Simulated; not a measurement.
# Charge state +1 of Au_Al in Al2O3 (R-3c), part 2 of 2

Wanted: the geometry of Au_Al at charge +1 in Al2O3 (R-3c), and the states that it brings. We take a cell of 80 host atoms with 1 Al taken out and 1 Au put in.

Plane-wave PAW DFT, PBEsol; relaxation and single points of a defect supercell at fixed charge in a uniform background.

So far: The starting structure; Relaxation, PBEsol.

### 2. Relaxation, PBEsol (continued)

Level of this step: plane-wave PAW DFT, PBEsol; relaxation of all atoms of a defect supercell at fixed charge in a uniform background; PAW set soft_1.

Step by step:

| step | energy less that of the first step (eV) | largest force component (eV/Å) |
| --- | --- | --- |
| 1 | 0.0000 | 4.2825 |
| 2 | -2.4344 | 1.2638 |
| 3 | -2.5280 | 3.9193 |
| 4 | -3.2939 | 0.6853 |
| 5 | -3.2453 | 0.4567 |
| 6 | -3.2974 | 0.5496 |
| 7 | -3.3569 | 0.1696 |
| 8 | -3.2505 | 0.6735 |
| 9 | -3.3628 | 0.0692 |
| 10 | -3.3639 | 0.0410 |
| 11 | -3.3642 | 0.0188 |
| 12 | -3.3643 | 0.0140 |

Relaxation steps 5, 8 were tried and not accepted.

The atoms that moved most (Å, from the sites as typed, ahead of the random displacement, the mean shift of all atoms taken out):

| atom | dx | dy | dz | length |
| --- | --- | --- | --- | --- |
| O20 | -0.127 | -0.197 | 0.045 | 0.239 |
| O47 | 0.003 | 0.150 | -0.178 | 0.232 |
| O49 | 0.125 | 0.013 | 0.029 | 0.129 |
| O26 | -0.059 | 0.101 | 0.023 | 0.119 |
| Al1 | 0.019 | 0.032 | -0.098 | 0.105 |
| Al33 | -0.063 | -0.060 | 0.030 | 0.092 |
| Al53 | 0.084 | -0.029 | 0.011 | 0.089 |
| O18 | 0.076 | -0.014 | -0.044 | 0.089 |

The largest force component ends at 0.0140 eV/Å, within the tolerance of 0.02 eV/Å. The energy fell by 3.36 eV, counted from the randomly displaced start.

Neighbours of Au2 at the end:

| atom | distance (Å) |
| --- | --- |
| O26 | 1.985 |
| O49 | 1.985 |
| O18 | 2.027 |
| O25 | 2.028 |
| O20 | 2.106 |
| O47 | 2.175 |
| Al1 | 2.737 |
| Al63 | 2.865 |
| Al53 | 2.873 |
| Al33 | 2.883 |

### 3. Single point

The relaxed structure is kept and the sampling changed to a 2×2×2 shifted mesh. This run also reports how far each state near the gap is spread, and the spin density at the nuclei.

The sampling is now a 2×2×2 shifted mesh.

qp1_M1.point/input.yaml

```yaml
crystal:
  checkpoint: "../qp1_M1.relax.run"
  host: checkpoint
total_charge: 1
basis:
  ecutwfc: 420
  xc_grid: 2
hamiltonian:
  xc: pbesol
  pseudopotentials: { kind: paw, paw: { folder: soft_1 }, xc_functional: pbe }
kpoints:
  mp_grid: { grid: [2, 2, 2], shift: [0.5, 0.5, 0.5] }
magnetization:
  spin_polarized: true
  initial_magnetization: 1
  spin_locking: { lock_magnetization: hard }
scf:
  occupations: { method: fermi_dirac, width: 0.01 }
  max_iter: 60
output:
  forces: true
  eigenvalues: true
  charged_corrections:
    epsilon: [3.29, 3.29, 3.26]
    static_epsilon: [9.66, 9.66, 11.75]
    defect_position: [0.426023, 0.426023, 0.426023]
  eigenstates: { localisation: true }
  populations: true
  efg: {}
  band_densities: [{ bands: [v1, v1] }, { bands: [c1, c1] }]
  write_density: true
  write_potential: true
  volumetric_format: npy
  elf: true
checkpoint:
  read: "../qp1_M1.relax.run"
  write: "../qp1_M1.point.run"
  compress: false
  write_wavefunctions: false
  write_every: 100000
```

Launch:

```bash
$ dft run input.yaml --threads 4 --pin off --max-ram 7536MiB --backend cpu --events-out ev --progress --plain --runs-dir out
```

Numbers of over 12 decimals in the logs are rounded to 6 here.

The log of the run:

```text
[...]
crystal.checkpoint: the structure is that of <dir>, a `relax` run, at its step 12: its result, under pbesol at a charge of 1 e; 80 atoms read, 0 with a starting moment; crystal.structure_sha256 for this input is
Au: output.efg is read without spin–orbit coupling, which moves field gradients at and beside such atoms by some per cent and up to a factor of two; PAW files take it under magnetization.noncollinear and magnetization.spin_orbit
[...]
Crystal: 80 atoms, lattice volume = 684.717 Å³
Basis set: ecut = 420 eV, 13355 PW (Γ), exchange–correlation on 144×144×144 points (8 copies of the dense FFT grid, shifted against one another)
Bands: 280, of which v1, the nominal top of the filled ones, is band 200 counted from 1 (199 counted from 0)
Symmetry: 1 space group operations
[...]
k-points: 4 of 8 (time reversal used)
[...]
Starting moments: Σ|m| = 1 μB on 80 of 80 sites; this step starts from the density that it was given
[...]
iter 1 solved again at ethr=2.85e-7 eV; its pass at ethr=3.10e-3 eV (dr2=1.14e-3 eV) is discarded
[...]
SCF iter   7: F=-56314.900613 eV  HF=-56314.900613 eV  |F-HF|=3.39e-9  |Δ(HF+E_count)|=   9.85e-9  Δρ=8.60e-7 (↑6.82e-7 ↓8.60e-7)  dr2=1.22e-8  dr2_m=4.91e-10  M=1.000 μB ∫|m|=1.081 μB  ethr=2.51e-11  ⟨swp⟩=11.1  Hψ=12492  notcnv=0
SCF 1 converged in 7 iterations: F = -56314.900613 eV  dr2 = 1.22e-8
[...]
SCF converged after 7 iterations
Stability checked in part: among states of this total moment the steps that led to this state did not find it unstable. No probe was made; neither looks for a lower state of another moment (fixed_total_moment; see scf.lower_state_search)
Magnetization: 1.0000 μB (200.0000 up, 199.0000 down)
Absolute magnetization: 1.0810 μB (∫|ρ↑−ρ↓|, with the PAW one-centre terms)
[...]
Per-site moments (μB) at R_I (Å): [(-0.000557148, 0.752141), (0.339466, 0.818878), (1.3799278534987344e-5, 0.766065), [... 77 left out ...]
Free energy (F): -56314.900613 eV
[...]
Internal energy: -56314.900613 eV  (E = F + TS)
E sigma→0 (E₀):  -56314.900613 eV
Fermi energy:    9.781550 (↑ 9.781632, ↓ 8.967074) eV
[...]
--- Forces (eV/Å), atoms counted from 1 ---
  atom   1  Al     0.00118353    -0.00512676    -0.00617191
  atom   2  Au     0.00553252    -0.00867351    -0.01853720
  [... 15 atoms left out ...]
  atom  18  O      0.00639828     0.01004955     0.00608231
  [... 1 atom left out ...]
  atom  20  O     -0.00528768     0.01480438    -0.00369452
  [... 4 atoms left out ...]
  atom  25  O     -0.00016174    -0.01187723     0.00221146
  atom  26  O      0.01064156    -0.00421572     0.01347750
  [... 6 atoms left out ...]
  atom  33  Al     0.00785685     0.00065181     0.01152813
  [... 13 atoms left out ...]
  atom  47  O     -0.01104209     0.00252602     0.01572155
  [... 1 atom left out ...]
  atom  49  O     -0.02358714    -0.01318286     0.00791712
  [... 13 atoms left out ...]
  atom  63  Al    -0.00569696    -0.00106434     0.01520784
  [... 17 atoms left out ...]
  max |Σ_I F_I| component: 4.35e-5 eV/Å
--- PAW observables at the nuclei: V_zz in 10²¹ V/m², potentials from the cell's mean, atoms counted from 1 ---
  atom   1  Al V_zz =    +1.884026   η = 0.0667   by run symmetry: allowed
            electrostatic potential = -1231.657296 V   contact ρ = 10081.999790 e/Å³   contact ρ_s (e/Å³): all electrons -0.026749, valence -0.027086
  atom   2  Au V_zz =   -30.081650   η = 0.0351   by run symmetry: allowed
[...]
atom  18  O  V_zz =   +10.034877   η = 0.5091   by run symmetry: allowed
[...]
atom  20  O  V_zz =    +6.214762   η = 0.7736   by run symmetry: allowed
[...]
atom  25  O  V_zz =   +10.232482   η = 0.5221   by run symmetry: allowed
[...]
atom  26  O  V_zz =   +11.805201   η = 0.4203   by run symmetry: allowed
[...]
atom  33  Al V_zz =    -0.851210   η = 0.8587   by run symmetry: allowed
[...]
atom  47  O  V_zz =    -4.544721   η = 0.8468   by run symmetry: allowed
[...]
atom  49  O  V_zz =   +11.806624   η = 0.4281   by run symmetry: allowed
[...]
atom  63  Al V_zz =    -0.642653   η = 0.6811   by run symmetry: allowed
[...]
F Makov-Payne    = n/a  (the rows are of the electrons' constant alone; dft place-levels tells what screens the charge)
[...]
--- Band table (eV; the first three rows and the last of 8) ---
[...]
[... further k-points left out ...]
--- Löwdin populations: 80 sites ---
  site symbol       q [e]    m [muB]
     0     Al      1.7689    -0.0038
     1     Au     17.3622     0.3485
  [... 15 atoms left out ...]
    17      O      6.6803     0.0356
  [... 1 atom left out ...]
    19      O      6.7498     0.2287
  [... 4 atoms left out ...]
    24      O      6.6791     0.0394
    25      O      6.6907     0.0351
  [... 6 atoms left out ...]
    32     Al      1.7676    -0.0033
  [... 13 atoms left out ...]
    46      O      6.7308     0.2329
  [... 1 atom left out ...]
    48      O      6.6921     0.0319
  [... 13 atoms left out ...]
    62     Al      1.7670    -0.0040
  [... 17 atoms left out ...]
  spilling = 0.007671 (of n_electrons = 399.000000)
--- Band densities, each state counted as filled ---
  window                                       electrons  max residual (eV)  cut levels
  bands: [v1, v1]                    1.000000 + 1.000000             1.5e-4           0
  bands: [c1, c1]                    1.000000 + 1.000000             1.4e-4           0
```

Wall time 2.4 min (4 threads of Arm Neoverse V1, shared host); peak memory 4.1 GiB; 9.3 min of CPU time.

In the SCF lines HF is the Harris–Foulkes energy and dr2 the Hartree energy of the density residual, in eV; the loop may stop once dr2 is under the threshold and the program's other checks hold. Hψ counts applications of the Hamiltonian.

Under PBEsol at a 2×2×2 shifted mesh the largest force component on this structure is 0.03 eV/Å.

States next to the filling edge at the first k-point, on the run's own zero (eigenstates.tsv). The participation number counts the atoms that a state is spread over, of 80; bands count from 0.

| spin | band | energy (eV) | occupation | participation | largest share on | share |
| --- | --- | --- | --- | --- | --- | --- |
| down | 193 | 7.644 | 1.00 | 37.0 | O17 | 0.07 |
| down | 194 | 7.661 | 1.00 | 34.8 | O67 | 0.07 |
| down | 195 | 7.683 | 1.00 | 35.0 | O20 | 0.07 |
| down | 196 | 7.707 | 1.00 | 32.5 | O76 | 0.08 |
| down | 197 | 7.807 | 1.00 | 47.9 | O19 | 0.03 |
| down | 198 | 7.852 | 1.00 | 42.3 | O20 | 0.05 |
| down | 199 | 10.110 | 0.00 | 4.6 | Au2 | 0.37 |
| down | 200 | 10.220 | 0.00 | 4.6 | Au2 | 0.39 |
| down | 201 | 14.115 | 0.00 | 67.7 | Au2 | 0.05 |
| down | 202 | 15.538 | 0.00 | 47.3 | Au2 | 0.08 |
| down | 203 | 16.221 | 0.00 | 24.2 | Au2 | 0.15 |
| up | 194 | 7.645 | 1.00 | 36.2 | O69 | 0.05 |
| up | 195 | 7.651 | 1.00 | 41.0 | O45 | 0.05 |
| up | 196 | 7.664 | 1.00 | 33.4 | O35 | 0.08 |
| up | 197 | 7.798 | 1.00 | 47.1 | O35 | 0.03 |
| up | 198 | 7.816 | 1.00 | 48.8 | O46 | 0.03 |
| up | 199 | 9.518 | 1.00 | 4.9 | Au2 | 0.35 |
| up | 200 | 10.067 | 0.00 | 4.7 | Au2 | 0.39 |
| up | 201 | 14.085 | 0.00 | 63.7 | Au2 | 0.05 |
| up | 202 | 15.490 | 0.00 | 40.6 | Au2 | 0.10 |
| up | 203 | 16.160 | 0.00 | 27.4 | Au2 | 0.14 |
| up | 204 | 16.727 | 0.00 | 57.5 | Al1 | 0.05 |

Under PBEsol at the first k-point of a 2×2×2 shifted mesh, the highest filled state is spin up, spread over 5 of 80 atoms, and the lowest empty one, 0.55 eV above it, is spin up, spread over 5 of 80 atoms.

Löwdin populations of the atoms near the centre, and their excess over far atoms of the same element, which can also hold differences between inequivalent host sites (the log counts sites from 0):

| atom | distance from the centre (Å) | electrons | excess |
| --- | --- | --- | --- |
| Au2 | 0.02 | 17.362 | - |
| O26 | 1.97 | 6.691 | -0.079 |
| O49 | 1.98 | 6.692 | -0.078 |
| O25 | 2.03 | 6.679 | -0.091 |
| O18 | 2.04 | 6.680 | -0.089 |
| O20 | 2.10 | 6.750 | -0.020 |
| O47 | 2.19 | 6.731 | -0.039 |
| Al1 | 2.76 | 1.769 | 0.032 |

The largest moments in the atoms' spheres: Au2 0.34, O47 0.20, O20 0.18, O25 0.03, O18 0.03, O26 0.03 μB.

Isotropic hyperfine couplings from the contact spin densities (Fermi contact term with core polarisation, no dipolar part), the largest:

| atom | isotope | distance from the centre (Å) | contact spin density (e/Å³) | A (MHz) |
| --- | --- | --- | --- | --- |
| O20 | 17O | 2.10 | 0.695 | -62.4 |
| Au2 | 197Au | 0.02 | -5.06 | -58.4 |
| O47 | 17O | 2.19 | 0.637 | -57.3 |
| O25 | 17O | 2.03 | 0.168 | -15.1 |
| O18 | 17O | 2.04 | 0.147 | -13.2 |
| O26 | 17O | 1.97 | 0.127 | -11.4 |
| O49 | 17O | 1.98 | 0.112 | -10.1 |
| O76 | 17O | 4.24 | 0.0738 | -6.6 |
| Al63 | 27Al | 2.87 | -0.0366 | -6.3 |
| Al33 | 27Al | 2.88 | -0.0318 | -5.5 |

Spin density in the ac plane at fractional y = 0.426, through the centre, with atoms of Au and O and Al within 0.45 Å of it.

Ten even steps from '_' (0.00 e/Å³) to '@' (0.38 e/Å³), each cell a mean:
```
__________________________________________________________
__________________________________________________________
__________________________________________________________
__________________________________________________________
__________________________________________________________
__________________________________________________________
____________....__________________________________________
________________..________________________________________
______________..==--______________________________________
________________....______________________________________
__________________________________________________________
____________________==@@==________________________________
____________________..@@@@..______________________________
____________________::--++--::____________________________
________________________++@@::____________________________
________________________::@@**____________________________
__________________________..::..__________________________
__________________________________________________________
____________________________--::__________________________
______________________________::__________________________
____________________________....__________________________
__________________________________________________________
__________________________________________________________
__________________________________________________________
```
Columns run along a (10.3 Å), rows up along c (10.3 Å). Atoms in or near the plane, at fractional coordinates: Au at (0.43, 0.43), O at (0.03, 0.22), O at (0.28, 0.12), Al at (0.43, 0.93), O at (0.03, 0.72), O at (0.25, 0.65), Al at (0.93, 0.43), O at (0.53, 0.20), O at (0.77, 0.13), Al at (0.93, 0.93), O at (0.53, 0.72), O at (0.78, 0.62).

ELF in the ac plane at fractional y = 0.426, through the centre, with atoms of Au and O and Al within 0.45 Å of it. It is the smooth field of the valence electrons, not physical close to the nuclei.

Ten even steps from '_' (0.01) to '@' (0.84), each cell a mean:
```
::::..__..==**++--..________..::..____::++++==::________..
::--::..__==##%%##==..______..----..__::**%%##++--________
__::::..__..**%%%%**--..______..::::....==%%@@##==::______
..__________::++##++::..::--..__....____..==####==....--::
++::______..::::::::..::++####--..______....::--::..--**%%
@@**::__::++####++....--##@@@@%%==..__..--++==::....++%%@@
%%@@**::::##@@@@@@##::::##@@%%@@%%==__::##@@@@%%==..==%%@@
@@@@@@++..**@@@@@@@@**..--%%@@@@@@##::::##@@@@@@%%==..++@@
%%@@@@##::::##@@@@@@%%--__--##@@@@%%==..==%%@@%%@@##::..++
--++**==::__::==**##**--..__::==****--....++%%@@@@@@++..__
____....______..::::::::::..____......____..--**@@@@**::__
..______..::::..::==++====--..________..::......--++==....
::::..__..++**==::==**####**==..______--++++==::________..
::--::..__==%%##==::++##@@%%++--....__::**%%##++--________
__::::..__::**%%##----++####**++::..__..==%%@@##==::______
..__....____::**##==..::==++++++--..____..==####==....--::
++::________....::::....::::----::..____....::--::..--**%%
@@##::____::++++--....--++**++==::____..==++==::__::++%%@@
%%@@##::..++%%@@@@**::--##@@@@%%**::__--##@@@@%%==..==%%@@
@@@@@@++..==%%@@@@@@**::==@@@@@@@@##::::##@@@@@@%%==..++@@
%%@@@@##::::##@@%%@@@@==..++@@@@@@@@==..++%%@@%%@@##::..++
::++**==::__::**%%@@@@##::__--##%%##==....++%%@@@@@@++..__
____....______..==%%@@%%==____..::::..____..--**@@@@**::__
..______..::::....::==++::..__________..::......--++==....
```
Columns run along a (10.3 Å), rows up along c (10.3 Å). Atoms in or near the plane, at fractional coordinates: Au at (0.43, 0.43), O at (0.03, 0.22), O at (0.28, 0.12), Al at (0.43, 0.93), O at (0.03, 0.72), O at (0.25, 0.65), Al at (0.93, 0.43), O at (0.53, 0.20), O at (0.77, 0.13), Al at (0.93, 0.93), O at (0.53, 0.72), O at (0.78, 0.62).

Electrostatic potential energy in the ac plane at fractional y = 0.426, through the centre, with atoms of Au and O and Al within 0.45 Å of it. With pseudopotentials it is smooth inside the atoms' cores, unlike the true potential.

Values in eV, 13 rows by 16 columns, each cell a mean:
```
  6  13  13  11   9  -1   8   2   6  13  13  11   9  -1   8   2
 -2  11  12   7   5   6   0   3  -2  11  12   7   5   6   0   2
  5  11  12   6  -3   2   9   2   5  11  12   6  -4   2   9   3
-17   7  12   0  -9   4  10  -9 -16   8  13   9  -3   2   9  -8
 -3   3  10   6 -18  -4  12  11  -4   3   9   8 -20 -12  11  12
 14  12  11  11   9   4   7  12  14  12  10  11   7  -3   8  13
 11  14  13  11   7 -17 -24 -10  10  14  13  12   9  -3   1   1
  1  12  13  10   8  -7 -26 -26  -9  11  13  10   8   2   5   8
  0  10  11   6   2   6  -3 -17 -10   9  11   6   0   5   4  -1
 -2  11  12   8  -1   1   9   2   5  11  13   9  -1  -1   8  -4
-19   1  11   7 -16   0  10  -4 -22   3  11   6 -17  -1  10   3
 12   9   9  10  -7 -13  11  13   4   5   9  10  -7 -13  11  14
 13  14  12  11  10   1   1   8  13  13  12  11   9   0   1   8
```
Columns run along a (10.3 Å; values clipped at the 3rd and 97th percentile), rows up along c (10.3 Å). Atoms in or near the plane, at fractional coordinates: Au at (0.43, 0.43), O at (0.03, 0.22), O at (0.28, 0.12), Al at (0.43, 0.93), O at (0.03, 0.72), O at (0.25, 0.65), Al at (0.93, 0.43), O at (0.53, 0.20), O at (0.77, 0.13), Al at (0.93, 0.93), O at (0.53, 0.72), O at (0.78, 0.62).

From the caveats of place-levels on the PBEsol run of this state at a 2×2×2 shifted mesh, each cut to its opening words:

- charge +1 (1 μB): it parts from the run at its places by a charge that spreads by about 1.4 Å along one vector (1.4 Å or more is wide), by its potential at epsilon [3.29, 3.29, [...]
- charge +1 (1 μB): its displacements don't fall off away from the defect: farther atoms stand 0.01 Å off the host's places

### 4. Summary of results

```yaml
charge: +1
total_moment: 1.00 μB, locked in the input
energy_gained_in_the_first_finished_relaxation_of_this_state_as_set_up: 3.36 eV, from the randomly displaced start
largest_displacement_from_the_ideal_sites: 0.24 Å
neighbours_of_au2: O 1.99, O 1.99, O 2.03, O 2.03, O 2.11, O 2.18 Å
correction_by_place_levels_image_charge_and_alignment_pbesol: 0.59 eV
move_of_au2_off_its_site: 0.02 Å
highest_filled_state_at_the_first_k_point: spin up, spread over 5 of 80 atoms
lowest_empty_state_at_the_first_k_point: 0.55 eV above it, spin up, spread over 5 of 80 atoms
largest_moment_in_an_atom_s_sphere: 0.34 μB on Au2
largest_contact_hyperfine_coupling: -62 MHz (17O, O20)
```

**Reading.** At charge +1 the cell relaxes by 3.36 eV from its start (a figure that depends in part on that start) in its first finished relaxation; after the last one (PBEsol) atoms stand up to 0.24 Å from the ideal sites; at the first k-point the highest filled state is spread over 5 of 80 atoms and the lowest empty one lies 0.55 eV above it. place-levels (PBEsol) holds charge +1 at 1 μB (lowest) and 3 μB (1.96 eV over the lowest), and puts (+1/0) at 1.80 eV above the valence top, with a gap of 6.04 eV. The energy fell by 3.364 eV from the randomly displaced start; against the sites as typed, O20 ends farthest off, by 0.24 Å, once the mean shift is taken out. Against a neutral run at the same places, place-levels reads the difference in charge as wide (1.42 Å where it is widest against the cell, wide from 1.36 Å); the carrier so read can be that of either run. Keep in mind: PBEsol makes the gap too small and tends to spread out bound carriers; spin–orbit coupling, which can matter with heavy atoms, is left out.

[Logs are printed without paths, hosts, clocks, repeated set-up lines and the standing remarks that a program may print on its own settings, such as how far it seeks lower states.]

[Hosts, paths, dates, database ids (printed as entryN), source tags and the programs' standing remarks are cut or masked in the printed files.]

[A defect's name tells the site on which it was built; relaxed atoms can leave that site.]

[For some hosts the program warned that the k-mesh of the response run may be too coarse for force constants and the static dielectric constant; such warnings are not shown here.]
